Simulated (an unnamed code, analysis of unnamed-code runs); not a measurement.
# H3 (N-V-N) centre in diamond: zero-phonon line, HSE06 on PBE structures

Subject: H3 (N-V-N) centre in diamond. Wanted: its zero-phonon line, in one set-up (HSE06 on PBE structures, 216-site cell, PBE lattice, 420 eV, k: the zone centre alone). The model is a cell of 216 host atoms with 1 site emptied, N put on another atom's site and N put on another atom's site. The excitation energy is a difference of total energies with one electron moved up within one spin channel. Exact exchange opens the gap, stiffens bonds and lessens the self-interaction error, at many times the cost.

**The experiment.** Zero-phonon line: 2.46 eV, by optical spectroscopy, quoted from literature (“NV- - N+ pair centre in 1b diamond”, 2018, arxiv:1807.08889). The runs below try to reproduce this.

Method: plane-wave PAW DFT, PBE; relaxation of all atoms of a defect supercell, in the unnamed code.

**1. Starting point**

The cell holds 215 atoms: 213 C and 2 N. Cell: a = 10.715 Å, b = 10.715 Å, c = 10.715 Å, α = 90.0°, β = 90.0°, γ = 90.0°. It derives from C (space group Fd-3m). Nearest the centre at fractional (0.500, 0.500, 0.500): N108 at 1.55 Å, N109 at 1.55 Å, C110 at 1.55 Å, C111 at 1.55 Å, C105 at 2.53 Å, C106 at 2.53 Å, C128 at 2.53 Å, C113 at 2.53 Å.

The host's primitive cell comes from a first run (plane-wave PAW DFT, PBE; relaxation of the host's cell and atoms): vectors of 2.525, 2.525 and 2.525 Å. That is 5.69 Å³ an atom, 0.4 % over the diffraction cell's volume. The supercell is built on it.

**2. Relaxation, charge 0**

Every later number rests on the structure around the defect, so the atoms are relaxed at the host's lattice first.

File relax/input.yaml:

```yaml
relax:
  f_tol: 0.02
  max_steps: 80
  random_displacement: { amplitude: 0.02, seed: 766 }
crystal:
  lattice:
    - [10.71474525, 0.0, 0.0]
    - [0.0, 10.71474525, 0.0]
    - [0.0, 0.0, 10.71474525]
  atoms:
    - { symbol: C, position: [0.0, 0.0, 0.166666667] }
    - { symbol: C, position: [0.0, 0.166666667, 0.0] }
    - { symbol: C, position: [0.166666667, 0.0, 0.0] }
    - { symbol: C, position: [0.166666667, 0.166666667, 0.166666667] }
    - { symbol: C, position: [0.083333333, 0.083333333, 0.25] }
    - { symbol: C, position: [0.083333333, 0.25, 0.083333333] }
    - { symbol: C, position: [0.25, 0.083333333, 0.083333333] }
    - { symbol: C, position: [0.25, 0.25, 0.25] }
    - { symbol: C, position: [0.0, 0.0, 0.5] }
    - { symbol: C, position: [0.0, 0.166666667, 0.333333333] }
    - { symbol: C, position: [0.166666667, 0.0, 0.333333333] }
    - { symbol: C, position: [0.166666667, 0.166666667, 0.5] }
    - { symbol: C, position: [0.083333333, 0.083333333, 0.583333333] }
    - { symbol: C, position: [0.083333333, 0.25, 0.416666667] }
    - { symbol: C, position: [0.25, 0.083333333, 0.416666667] }
    - { symbol: C, position: [0.25, 0.25, 0.583333333] }
    - { symbol: C, position: [0.0, 0.0, 0.833333333] }
    - { symbol: C, position: [0.0, 0.166666667, 0.666666667] }
    - { symbol: C, position: [0.166666667, 0.0, 0.666666667] }
    - { symbol: C, position: [0.166666667, 0.166666667, 0.833333333] }
    - { symbol: C, position: [0.083333333, 0.083333333, 0.916666667] }
    - { symbol: C, position: [0.083333333, 0.25, 0.75] }
    - { symbol: C, position: [0.25, 0.083333333, 0.75] }
    - { symbol: C, position: [0.25, 0.25, 0.916666667] }
    - { symbol: C, position: [0.0, 0.333333333, 0.166666667] }
    - { symbol: C, position: [0.0, 0.5, 0.0] }
    - { symbol: C, position: [0.166666667, 0.333333333, 0.0] }
    - { symbol: C, position: [0.166666667, 0.5, 0.166666667] }
    - { symbol: C, position: [0.083333333, 0.416666667, 0.25] }
    - { symbol: C, position: [0.083333333, 0.583333333, 0.083333333] }
[... 77 lines left out ...]
    - { symbol: "N", position: [0.416666667, 0.416666667, 0.583333333] }
    - { symbol: "N", position: [0.416666667, 0.583333333, 0.416666667] }
[... 98 lines left out ...]
    - { symbol: C, position: [0.666666667, 0.666666667, 0.833333333] }
    - { symbol: C, position: [0.666666667, 0.833333333, 0.666666667] }
    - { symbol: C, position: [0.833333333, 0.666666667, 0.666666667] }
    - { symbol: C, position: [0.833333333, 0.833333333, 0.833333333] }
    - { symbol: C, position: [0.75, 0.75, 0.916666667] }
    - { symbol: C, position: [0.75, 0.916666667, 0.75] }
    - { symbol: C, position: [0.916666667, 0.75, 0.75] }
    - { symbol: C, position: [0.916666667, 0.916666667, 0.916666667] }
basis:
  ecutwfc: 420
  xc_grid: 2
hamiltonian:
  xc: pbe
kpoints:
  mp_grid: { grid: [1, 1, 1] }
magnetization:
  spin_polarized: true
  initial_magnetization: 0
  spin_locking: { lock_magnetization: hard }
scf:
  occupations: { method: fermi_dirac, width: 0.01 }
  max_iter: 120
output:
  forces: true
checkpoint:
  write: "../relax.run"
  compress: false
  write_wavefunctions: true
  write_every: 100000
```

On the command line:

```bash
dft run input.yaml --threads 32 --pin off --max-ram 84787MiB --backend cuda --events-out ev --progress --plain --runs-dir out --max-vram 78GiB
```

Numbers of over 12 decimals in the logs are rounded to 6 here.

Log:

```text
[... repeated set-up lines and file paths are left out, and long positions are rounded to six places ...]
Engine: dft, aarch64-unknown-linux-gnu
Pseudopotentials: kind: paw
Pseudopotential: C, paw, valence charge 4, recommended cutoff 420 eV (normal), C.paw
Pseudopotential: N, paw, valence charge 5, recommended cutoff 420 eV (normal), N.paw
Functional definition: PBE
  parameter kappa = 0.804
  parameter beta = 0.066725
  exchange = pbe_x(kappa = kappa, mu = beta*pi^2/3)
  correlation = pbe_c(beta = beta)
[...]
Crystal: 215 atoms, lattice volume = 1230.115 Å³
Basis set: ecut = 420 eV, 23871 PW (Γ), exchange–correlation on 144×144×144 points (8 copies of the dense FFT grid, shifted against one another)
Bands: 646, of which v1, the nominal top of the filled ones, is band 431 counted from 1 (430 counted from 0)
Symmetry: 1 space group operations
k-points: 1
Non-local potential: C, projectors of the file, l = 0: 2, l = 1: 2, l = 2: 1
Non-local potential: N, projectors of the file, l = 0: 2, l = 1: 2, l = 2: 1
PAW form: soft (Blöchl's): semilocal exchange-correlation on the pseudo side does not see the compensation charge
PAW one-centre angular grid: C, 110 points (default); XC on 64 Gauss nodes
PAW one-centre angular grid: N, 110 points (default); XC on 64 Gauss nodes
Initial density: superposition of atomic densities (chi_scale 0.1, normalization cell, long waves kept (reshape's long-wave potential 0.35 eV rms))
Initial wavefunctions: pseudopotential atomic-orbital guess
[...]
Functional: x = pbe(κ = 0.804, μ = 0.219515), c = pbe(β = 0.066725)
SCF iter   1: F=—  HF=-54235.831011 eV  |Δ(HF+E_count)|=         —  Δρ=7.00e-2 (↑7.00e-2 ↓7.00e-2)  dr2=1.78e2  dr2_m=0.00e0  M=0.000 μB ∫|m|=0.000 μB  Hψ=5780
preconditioner: auto → Resta (q_TF=auto, 2.571 Å⁻¹)  ε∞=4.3  [insulator: Δε(μ)=0.469 eV  Ē_g=16.996 eV  σ=0.010 eV  W_gap=1.00  n_scr=364 (ndim 8)  ℏωp=31.1 eV  f_vac=0.000  D(μ)=0.00/eV (n_scr^D=0)  ε∞_Penn≈4.3]
spin=Collinear: Resta preconditioning applied to the charge; magnetization (m = ρ↑ − ρ↓) channel mixes plain (no charge-response kernel on spin).
SCF iter   2: F=—  HF=-54209.401642 eV  |Δ(HF+E_count)|=    2.64e1  Δρ=5.10e-2 (↑5.10e-2 ↓5.10e-2)  dr2=9.47e1  dr2_m=0.00e0  M=0.000 μB ∫|m|=0.000 μB  Hψ=1181
[...]
SCF iter   9: F=-54179.822993 eV  HF=-54179.822995 eV  |Δ(HF+E_count)|=   6.03e-6  Δρ=1.05e-5 (↑1.05e-5 ↓1.05e-5)  dr2=5.83e-6  dr2_m=0.00e0  M=0.000 μB ∫|m|=0.000 μB  Hψ=1676
SCF 1 converged in 9 iterations: F = -54179.822993 eV  dr2 = 5.83e-6
  greatest PAW one-centre occupation: 0.791 electrons in one spin orbital (limit 2), on the N atom at site 107 (counted from 0), in its partial waves of l = 0
relax step   1: F+E_penalty+E_count = -54179.82299312 eV  Δ(F+E_penalty+E_count) = +0.000e0 eV  max|allowed force component| = 3.675e0 eV/Å  Δτ_max = 0.0000 Å  (9 SCF iters, dr2 threshold 1.00e-5 eV, accepted)
[... the SCF cycles and remarks between the steps are left out from here to the last step ...]
relax step   2: F+E_penalty+E_count = -54182.28386373 eV  Δ(F+E_penalty+E_count) = -2.461e0 eV  max|allowed force component| = 1.288e0 eV/Å  Δτ_max = 0.1205 Å  (6 SCF iters, dr2 threshold 1.00e-4 eV, accepted)
relax step   3: F+E_penalty+E_count = -54182.80890707 eV  Δ(F+E_penalty+E_count) = -5.250e-1 eV  max|allowed force component| = 8.265e-1 eV/Å  Δτ_max = 0.0683 Å  (6 SCF iters, dr2 threshold 1.00e-4 eV, accepted)
relax step   4: F+E_penalty+E_count = -54182.88619607 eV  Δ(F+E_penalty+E_count) = -7.729e-2 eV  max|allowed force component| = 2.458e-1 eV/Å  Δτ_max = 0.0309 Å  (5 SCF iters, dr2 threshold 8.39e-5 eV, accepted)
relax step   5: F+E_penalty+E_count = -54182.89338257 eV  Δ(F+E_penalty+E_count) = -7.186e-3 eV  max|allowed force component| = 2.442e-2 eV/Å  Δτ_max = 0.0151 Å  (5 SCF iters, dr2 threshold 5.34e-6 eV, accepted)
[...]
SCF iter   1: F=—  HF=-54182.892841 eV  |Δ(HF+E_count)|=         —  Δρ=6.36e-5 (↑6.36e-5 ↓6.36e-5)  dr2=1.13e-4  dr2_m=0.00e0  M=0.000 μB ∫|m|=0.000 μB  Hψ=2972
[...]
SCF iter   2: F=—  HF=-54182.893589 eV  |Δ(HF+E_count)|=   7.48e-4  Δρ=4.41e-5 (↑4.41e-5 ↓4.41e-5)  dr2=5.01e-5  dr2_m=0.00e0  M=0.000 μB ∫|m|=0.000 μB  Hψ=744
SCF iter   3: F=—  HF=-54182.893578 eV  |Δ(HF+E_count)|=   1.13e-5  Δρ=1.84e-5 (↑1.84e-5 ↓1.84e-5)  dr2=2.54e-5  dr2_m=0.00e0  M=0.000 μB ∫|m|=0.000 μB  Hψ=867
SCF iter   4: F=—  HF=-54182.893575 eV  |Δ(HF+E_count)|=   2.62e-6  Δρ=3.64e-6 (↑3.64e-6 ↓3.64e-6)  dr2=5.17e-7  dr2_m=0.00e0  M=0.000 μB ∫|m|=0.000 μB  Hψ=668
SCF iter   5: F=-54182.893575 eV  HF=-54182.893575 eV  |Δ(HF+E_count)|=   1.05e-9  Δρ=1.29e-6 (↑1.29e-6 ↓1.29e-6)  dr2=5.69e-8  dr2_m=0.00e0  M=0.000 μB ∫|m|=0.000 μB  Hψ=1511
SCF 6 converged in 5 iterations: F = -54182.893575 eV  dr2 = 5.69e-8
relax step   6: F+E_penalty+E_count = -54182.89357527 eV  Δ(F+E_penalty+E_count) = -1.927e-4 eV  max|allowed force component| = 7.946e-3 eV/Å  Δτ_max = 0.0009 Å  (5 SCF iters, accepted)
[...]
NSCF: frozen V_eff on 1 k-points
the band table was solved once a step of the walk had ended and its energy, with any forces and stress, was formed, with the checks that follow a solve (5774 applications of the Hamiltonian). They found nothing against the state; [...]
SCF converged after 5 iterations
Magnetization: 0.0000 μB (431.0000 up, 431.0000 down)
Absolute magnetization: 0.0000 μB (∫|ρ↑−ρ↓|)
Spin contamination: 0.0000 ħ² per cell (⟨S²⟩ above its minimum at these occupations)
Per-site moments (μB) at R_I (Å): [(0.0, 0.637365), (0.0, 0.637363), (0.0, 0.637340), [... 12 left out ...]
Free energy (F): -54182.893575 eV
Harris-Foulkes:  -54182.893575 eV  (|F-HF|=5.39e-9)
Internal energy: -54182.893575 eV  (E = F + TS)
E sigma→0 (E₀):  -54182.893575 eV
Fermi energy:    14.486589 (↑ 14.486589, ↓ 14.486589) eV
--- Per-component energies (eV) ---
  E_band       = 3620.504764
  E_kinetic    = 19883.503632
  E_local      = -13584.554619  (includes V_loc(G=0)·N_el)
  E_nonlocal   = 5761.290607
  E_hartree    = 3015.824876
  E_xc         = -10483.232407
  E_vxc        = -13017.138614  (∫ρ·V_xc dr)
  E_paw        = -21386.279097  (= ΣΔE_a)
  E_vpaw       = -1454.248441  (= ΣTr[D̂ρ^β])
  E_aug_tail   = 0.002128  (compensation charges beyond the density's cutoff)
  E_ewald      = -37389.448696
  E_smearing   = -0.000000  (= −TS)
  E_closure    = -0.000000  (closes the sum)
  Σ components = -54182.893575   (vs F -54182.893575, Δ=0.00e0)
--- Forces (eV/Å), atoms counted from 1 ---
  atom   1  C      0.00025263    -0.00015218    -0.00032148
  atom   2  C     -0.00021211    -0.00002571    -0.00076723
  [... 4 atoms left out ...]
  [... 209 more lines of this table ...]
  max |Σ_I F_I| component: 3.09e-5 eV/Å
--- Band table (eV) ---
  k-point 0 ↑: bands = ["-8.3254", "-7.5161", "-7.4600", "-7.2660", "-7.2641", "-7.2411", "-7.2120", "-6.7038", "-6.5743", "-6.2682", [... rest cut ...]
  k-point 0 ↓: bands = ["-8.3254", "-7.5161", "-7.4600", "-7.2660", "-7.2641", "-7.2411", "-7.2120", "-6.7038", "-6.5743", "-6.2682", [... rest cut ...]
--- Relaxed structure (6 steps of the walk, 6 accepted, 0 SCFs on fresh bases) ---
  F+E_penalty+E_count = -54182.89357527 eV   max|allowed force component| = 7.946e-3 eV/Å
  atoms:
    - { symbol: C, position: [-0.000146, 0.000243, 0.166599] }
    - { symbol: C, position: [-0.000144, 0.166661, 0.000183] }
    [... 4 atoms left out ...]
  [... 209 more lines of this table ...]
```

Wall time 8.9 s (1 × NVIDIA GB200 with 32 threads of Arm Neoverse V2, shared host); peak memory 1.9 GiB.

The steps of the relaxation:

| step | energy less that of the first step (eV) | largest force component (eV/Å) |
| --- | --- | --- |
| 1 | 0.0000 | 3.6745 |
| 2 | -2.4609 | 1.2880 |
| 3 | -2.9859 | 0.8265 |
| 4 | -3.0632 | 0.2458 |
| 5 | -3.0704 | 0.0244 |
| 6 | -3.0706 | 0.0079 |

The atoms that moved most (Å, from the sites as typed, ahead of the random displacement):

| atom | dx | dy | dz | length |
| --- | --- | --- | --- | --- |
| N108 | -0.079 | -0.081 | 0.081 | 0.139 |
| N109 | -0.079 | 0.081 | -0.081 | 0.139 |
| C110 | 0.102 | -0.001 | -0.001 | 0.102 |
| C111 | 0.102 | 0.001 | 0.001 | 0.102 |
| C138 | 0.002 | -0.059 | -0.059 | 0.083 |
| C107 | 0.002 | 0.059 | 0.059 | 0.083 |
| C106 | -0.002 | 0.048 | 0.005 | 0.048 |
| C105 | -0.002 | 0.005 | 0.048 | 0.048 |

Neighbours of the ideal centre at the end:

| atom | distance (Å) |
| --- | --- |
| C111 | 1.608 |
| C110 | 1.609 |
| N108 | 1.686 |
| N109 | 1.687 |
| C138 | 2.442 |
| C107 | 2.443 |
| C185 | 2.517 |
| C200 | 2.518 |
| C176 | 2.518 |
| C177 | 2.518 |
| C113 | 2.524 |
| C105 | 2.525 |
| C128 | 2.525 |
| C106 | 2.525 |
| C114 | 2.528 |
| C130 | 2.529 |

This step gave:

```
free energy        : -54182.8936 eV
spin contamination : 0
```

The relaxation ends 14 meV an atom lower than the displaced start, with a largest force component of 0.0079 eV/Å.

**3. Ground state**

Both spins' levels are needed to pick the two between which the electron moves, so the ground state is solved with empty bands.

This step: plane-wave PAW DFT, HSE06; single point of a defect supercell on the structure relaxed with PBE.

File ground/input.yaml:

```yaml
crystal:
  lattice:
    - [10.71474525, 0.0, 0.0]
    - [0.0, 10.71474525, 0.0]
    - [0.0, 0.0, 10.71474525]
  atoms:
    - { symbol: C, position: [-0.000146226, 0.000243415, 0.16659895] }
    - { symbol: C, position: [-0.00014441, 0.166660944, 0.000182688] }
    - { symbol: C, position: [0.166598738, -4.7e-07, -6.2819e-05] }
    - { symbol: C, position: [0.166804693, 0.167115681, 0.167055259] }
    - { symbol: C, position: [0.083357373, 0.083714976, 0.250067852] }
    - { symbol: C, position: [0.083360635, 0.250128565, 0.083653735] }
    - { symbol: C, position: [0.249971028, 0.083636007, 0.083574084] }
    - { symbol: C, position: [0.250425688, 0.250865054, 0.250803507] }
    - { symbol: C, position: [-0.000212613, -9.05e-07, 0.499936848] }
    - { symbol: C, position: [0.000102322, 0.166945575, 0.333393528] }
    - { symbol: C, position: [0.166664117, 0.000547778, 0.333234904] }
    - { symbol: C, position: [0.166132296, 0.166196349, 0.500346356] }
    - { symbol: C, position: [0.083082665, 0.082830249, 0.583421343] }
    - { symbol: C, position: [0.083674853, 0.250267005, 0.416991011] }
    - { symbol: C, position: [0.250089613, 0.083774759, 0.416967192] }
    - { symbol: C, position: [0.24847775, 0.248820834, 0.583980516] }
    - { symbol: C, position: [-0.000145652, -0.000245254, 0.833275264] }
    - { symbol: C, position: [-0.000135954, 0.166190228, 0.666893044] }
    - { symbol: C, position: [0.166665135, -0.000549171, 0.666641446] }
    - { symbol: C, position: [0.166507785, 0.16628973, 0.833646505] }
    - { symbol: C, position: [0.083173048, 0.083169448, 0.916767549] }
    - { symbol: C, position: [0.082881857, 0.249486547, 0.750450828] }
    - { symbol: C, position: [0.249776906, 0.082665575, 0.750181738] }
    - { symbol: C, position: [0.249777704, 0.249755478, 0.917270931] }
    - { symbol: C, position: [0.000104439, 0.333455248, 0.166884778] }
    - { symbol: C, position: [-0.000212168, 0.499999201, -6.256e-05] }
    - { symbol: C, position: [0.16666546, 0.333297376, 0.000486024] }
    - { symbol: C, position: [0.166136088, 0.500407082, 0.166134176] }
    - { symbol: C, position: [0.083677423, 0.417051841, 0.250203477] }
    - { symbol: C, position: [0.083080549, 0.583482178, 0.082767421] }
[... 77 lines left out ...]
    - { symbol: "N", position: [0.40918059, 0.409109832, 0.590826181] }
    - { symbol: "N", position: [0.409192527, 0.590876948, 0.409050874] }
[... 98 lines left out ...]
    - { symbol: C, position: [0.666627391, 0.665935216, 0.8325103] }
    - { symbol: C, position: [0.666628646, 0.832575188, 0.665872815] }
    - { symbol: C, position: [0.833604425, 0.666434714, 0.666371898] }
    - { symbol: C, position: [0.833164898, 0.833105467, 0.833044869] }
    - { symbol: C, position: [0.749789082, 0.749827353, 0.916286204] }
    - { symbol: C, position: [0.749791652, 0.916348762, 0.749764836] }
    - { symbol: C, position: [0.916820459, 0.749857838, 0.749793495] }
    - { symbol: C, position: [0.916500382, 0.916569825, 0.916503981] }
basis:
  ecutwfc: 420
  xc_grid: 2
hamiltonian:
  xc: hse06
kpoints:
  mp_grid: { grid: [1, 1, 1] }
magnetization:
  spin_polarized: true
  initial_magnetization: 0
  spin_locking: { lock_magnetization: hard }
scf:
  occupations: { method: fermi_dirac, width: 0.01 }
  max_iter: 120
  n_extra_bands: 20
  lower_state_search: "off"
output:
  forces: true
  eigenvalues: true
checkpoint:
  read: "../relax.run"
  write: "../ground.run"
  compress: false
  write_wavefunctions: true
  write_every: 100000
```

Log:

```text
[...]
Warning: at least one further symmetry operation maps every atom of the structure, as the run holds it, onto an atom to within 1.17e-5 (fractional), and is not used: to satisfy it, and what else the atoms miss by up to 2.00e-5, twice [...]
Warning: checkpoint.read: hamiltonian.xc differs: saved pbe, current hse06; the SCF iterates under this deck's functional from the saved state
[...]
exact exchange: scf.exx.singularity resolves to wigner_seitz, which cuts the screened interaction at the faces of the exchange supercell's Wigner-Seitz cell, so that each pair interacts once, at the shortest of its separations (the periodic images that this [...]
[...]
Crystal: 215 atoms, lattice volume = 1230.115 Å³
Basis set: ecut = 420 eV, 23871 PW (Γ), exchange–correlation on 144×144×144 points (8 copies of the dense FFT grid, shifted against one another)
[...]
this state was not tested for a lower state beside it, because the functional holds exact exchange (a hybrid, or Hartree-Fock), whose exchange loop this test does not read (fock_operator); [...]
hybrid SCF converged: 2 outer / 15 inner (+3 warm-up), last move |dexx| = 6.31e-6 eV, tail = 6.44e-9 eV
Magnetization: 0.0000 μB (431.0000 up, 431.0000 down)
Absolute magnetization: 0.0000 μB (∫|ρ↑−ρ↓|)
[...]
Per-site moments (μB) at R_I (Å): [(0.0, 0.637365), (0.0, 0.637363), (0.0, 0.637340), [... 12 left out ...]
Free energy (F): -54197.575661 eV
[...]
Internal energy: -54197.575661 eV  (E = F + TS)
E sigma→0 (E₀):  -54197.575661 eV
Fermi energy:    14.348346 (↑ 14.348346, ↓ 14.348346) eV
[...]
--- Forces (eV/Å), atoms counted from 1 ---
  atom   1  C      0.00472573    -0.00102268    -0.00115602
  atom   2  C      0.00423104    -0.00083779    -0.00167698
  [... 4 atoms left out ...]
  [... 209 more lines of this table ...]
  max |Σ_I F_I| component: 2.71e-5 eV/Å
--- Band table (eV) ---
[...]
```

Elapsed: 11 s, on 1 × NVIDIA GB200 with 32 threads; peak memory 2.4 GiB; 38 s of CPU time.

The column dr2 measures how far the density is from self-consistency, as an energy; F and HF (Harris–Foulkes) agree once it is small.

Read from the output:

```yaml
free_energy: -54197.5757 eV
spin_contamination: 0
```

(Continued in part 2 of 3.)

[Logs are printed without paths, hosts, clocks, repeated set-up lines and the standing remarks that a program may print on its own settings, such as how far it seeks lower states.]

[Hosts, paths, dates, database ids (printed as entryN), source tags and the programs' standing remarks are cut or masked in the printed files.]

[For some hosts the program warned that the k-mesh of the response run may be too coarse for force constants and the static dielectric constant; such warnings are not shown here.]
